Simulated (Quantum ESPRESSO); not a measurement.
## Trilayer MgCl2: surface electronic structure

Wanted: the bands by layer, the work function or ionisation potential, and valence spectra of trilayer MgCl2.

Calculated with Quantum ESPRESSO 7.5; DFT, PBEsol, plane waves, ultrasoft GBRV pseudopotentials, scalar-relativistic.

Report form: the programs' logs are mostly left out.

## 1. The structure

The cell holds 9 atoms: 6 Cl and 3 Mg. Cell: a = 3.933 Å, b = 3.933 Å, c = 28.991 Å, α = 90.0°, β = 90.0°, γ = 90.0°. It derives from MgCl2. How the cell was made: sheets cut from a layered crystal; 3 sheets. Regions: L1, 1 atom (1 Cl); L2, 1 atom (1 Mg); L3, 1 atom (1 Cl); mid, 1 atom (1 Mg); rest, 5 atoms (4 Cl and 1 Mg). Vacuum lies along c.

## 2. Relaxing the atoms

The cut or typed positions aren't at rest, and spectra shift with geometry, so the relaxation comes first. A dispersion term is on, which sets the spacing of the sheets.

File relax.in:

```
&control
  calculation = 'relax'
  prefix = 'pes'
  outdir = './tmp'
  pseudo_dir = './pp'
  tprnfor = .true.
  nstep = 45
  forc_conv_thr = 0.00117
/
&system
  ibrav = 0
  nat = 9
  ntyp = 2
  ecutwfc = 40.0
  ecutrho = 200.0
  occupations = 'smearing'
  nbnd = 45
  smearing = 'fd'
  degauss = 0.00147
  vdw_corr = 'dft-d3'
  dftd3_version = 4
/
&electrons
  conv_thr = 5.4e-08
  mixing_beta = 0.3
  electron_maxstep = 120
  mixing_mode = 'local-TF'
/
&ions
/
ATOMIC_SPECIES
Cl 35.4500 cl_pbesol_v1.4.uspp.F.UPF
Mg 24.3050 mg_pbesol_v1.4.uspp.F.UPF
CELL_PARAMETERS angstrom
 3.933483000 0.000000000 0.000000000
 0.000000000 3.933483000 0.000000000
 0.000000000 0.000000000 28.990612905
ATOMIC_POSITIONS crystal
Cl 0.000000000 0.500000000 0.741295570
Mg 0.500000000 0.500000000 0.695385141
Cl 0.500000000 0.000000000 0.649474713
Cl 0.000000000 0.500000000 0.545910428
Mg 0.500000000 0.500000000 0.500000000
Cl 0.500000000 0.000000000 0.454089572
Cl 0.000000000 0.500000000 0.350525287
Mg 0.500000000 0.500000000 0.304614859
Cl 0.500000000 0.000000000 0.258704430
K_POINTS automatic
6 6 1 0 0 0
```

The run is started by

```
> OMP_NUM_THREADS=1 mpirun -n 4 pw.x -nk 4 -in relax.in > relax.out
```

Elapsed: 32 min, on 4 MPI ranks of Arm Neoverse V1, shared host; 2.1 h of CPU time.

The steps of the relaxation (22 of 24):

```
step  energy less that of the first step (eV)  largest force (eV/Å)
   1                                   0.0000                0.1430
   2                                  -0.0017                0.1324
   3                                  -0.0034                0.1204
   4                                  -0.0054                0.1027
   5                                  -0.0076                0.0759
   6                                  -0.0093                0.0366
   8                                  -0.0097                0.0450
   9                                  -0.0100                0.0477
  10                                  -0.0104                0.0504
  11                                  -0.0110                0.0528
  12                                  -0.0120                0.0556
  13                                  -0.0136                0.0585
  14                                  -0.0159                0.0713
  15                                  -0.0195                0.0920
  16                                  -0.0245                0.1160
  17                                  -0.0318                0.1534
  19                                  -0.0538                0.2763
  20                                  -0.0648                0.3581
  21                                  -0.0709                0.3346
  22                                  -0.0894                0.1880
  23                                  -0.0971                0.0203
  24                                  -0.0972                0.0164
```

The atoms that moved most (Å):

```
atom     dx     dy      dz  length
 Cl1  0.000  0.000  -0.806   0.806
 Cl9  0.000  0.000   0.806   0.806
 Mg2  0.000  0.000  -0.776   0.776
 Mg8  0.000  0.000   0.776   0.776
 Cl3  0.000  0.000  -0.733   0.733
 Cl7  0.000  0.000   0.733   0.733
 Cl6  0.000  0.000   0.040   0.040
 Cl4  0.000  0.000  -0.040   0.040
```

Numbers from this step:

```yaml
free_energy: -7834.2838 eV
fermi_energy: 0.7020 eV
gap_on_the_k_mesh: 4.939 eV
```

The relaxation ends 11 meV an atom lower, with a largest force of 0.016 eV/Å.

## 3. Self-consistent run

The self-consistent run comes first.

File scf.in:

```
&control
  calculation = 'scf'
  prefix = 'pes'
  outdir = './tmp'
  pseudo_dir = './pp'
  tprnfor = .true.
/
&system
  ibrav = 0
  nat = 9
  ntyp = 2
  ecutwfc = 40.0
  ecutrho = 200.0
  occupations = 'smearing'
  nbnd = 50
  smearing = 'fd'
  degauss = 0.00147
/
&electrons
  conv_thr = 5.4e-08
  mixing_beta = 0.3
  electron_maxstep = 120
  mixing_mode = 'local-TF'
/
ATOMIC_SPECIES
Cl 35.4500 cl_pbesol_v1.4.uspp.F.UPF
Mg 24.3050 mg_pbesol_v1.4.uspp.F.UPF
CELL_PARAMETERS angstrom
 3.933483200 0.000000000 0.000000000
 0.000000000 3.933483200 0.000000000
 0.000000000 0.000000000 28.990612950
ATOMIC_POSITIONS crystal
Cl 0.000000000 0.500000000 0.713485270
Mg 0.500000000 0.500000000 0.668621200
Cl 0.500000000 0.000000000 0.624192670
Cl 0.000000000 0.500000000 0.544530800
Mg 0.500000000 0.500000000 0.500000000
Cl 0.500000000 0.000000000 0.455469200
Cl 0.000000000 0.500000000 0.375807330
Mg 0.500000000 0.500000000 0.331378800
Cl 0.500000000 0.000000000 0.286514730
K_POINTS automatic
8 8 1 0 0 0
```

The run is started by

```
> OMP_NUM_THREADS=1 mpirun -n 4 pw.x -nk 4 -in scf.in > scf.out
```

Run time: 99 s. Hardware: 4 MPI ranks; 6.6 min of CPU time.

Numbers from this step:

```yaml
free_energy: -7833.0873 eV
fermi_energy: -2.889 eV
```

## 4. Planar potential and vacuum level

pp.x writes the bare plus Hartree potential and average.x takes its planar mean, whose flat part in the vacuum is the vacuum level.

File pp.in:

```
&inputpp
  prefix = 'pes'
  outdir = './tmp'
  filplot = 'v.dat'
  plot_num = 11
/
```

File average.in:

```
1
v.dat
1.0
400
3
3.779
```

The run is started by

```
> OMP_NUM_THREADS=1 pp.x -in pp.in > pp.out
> OMP_NUM_THREADS=1 average.x < average.in > average.out
```

The job ended after 2.9 s (1 MPI rank).

Numbers from this step:

| Item | Value |
| --- | --- |
| ionisation potential, upper face | 8.047 eV |
| upper vacuum level less the lowest empty level (Kohn–Sham affinity) | 3.108 eV |
| ionisation potential, lower face | 8.047 eV |

The planar mean, electrostatic potential oscillates, so the rows of the table below give means over windows of 1 Å about each position, cut where the curve ends. Its maxima inside the range that stand out by 2 % of the span (Å: eV): 9.0: 0.851, 10.2: 0.742, 12.0: 6.91, 13.9: 0.768, 15.1: 0.768, 17.0: 6.91, 18.8: 0.742, 20.0: 0.851. Its minima: 8.3: -4.91, 9.6: -1.84, 10.9: -4.93, 13.3: -4.91, 14.5: -1.89, 15.7: -4.91, 18.1: -4.93, 19.4: -1.84, 20.7: -4.91.

From the valence-band maximum. Table of planar mean, electrostatic potential by z; means over each step:

z (Å), planar mean, electrostatic potential (eV) and a bar from the least value:
```
        0       8.05 ##############################
        1       8.05 ##############################
        2       8.05 ##############################
        3       8.05 ##############################
        4       8.05 ##############################
        5       8.05 ##############################
        6       8.03 ##############################
        7       7.47 ############################
        8      -0.39 #####
        9      -0.70 ####
       10      -0.56 ####
       11      -2.03 
       12       6.18 ########################
       13      -1.34 ##
       14      -0.61 ####
       15      -0.61 ####
       16      -1.27 ##
       17       6.16 ########################
       18      -2.08 
       19      -0.57 ####
       20      -0.72 ####
       21      -0.30 #####
       22       7.49 ############################
       23       8.03 ##############################
       24       8.05 ##############################
       25       8.05 ##############################
       26       8.05 ##############################
       27       8.05 ##############################
       28       8.05 ##############################
```

[end of part 1 of 3]

[Logs are printed without paths, hosts, clocks, repeated set-up lines and the standing remarks that a program may print on its own settings, such as how far it seeks lower states.]

[Hosts, paths, dates, database ids (printed as entryN), source tags and the programs' standing remarks are cut or masked in the printed files.]

[Maps of the electrostatic potential energy from the unnamed code leave out the sawtooth potential of an applied field or a dipole correction, so their vacuum need not be flat; work functions include it.]
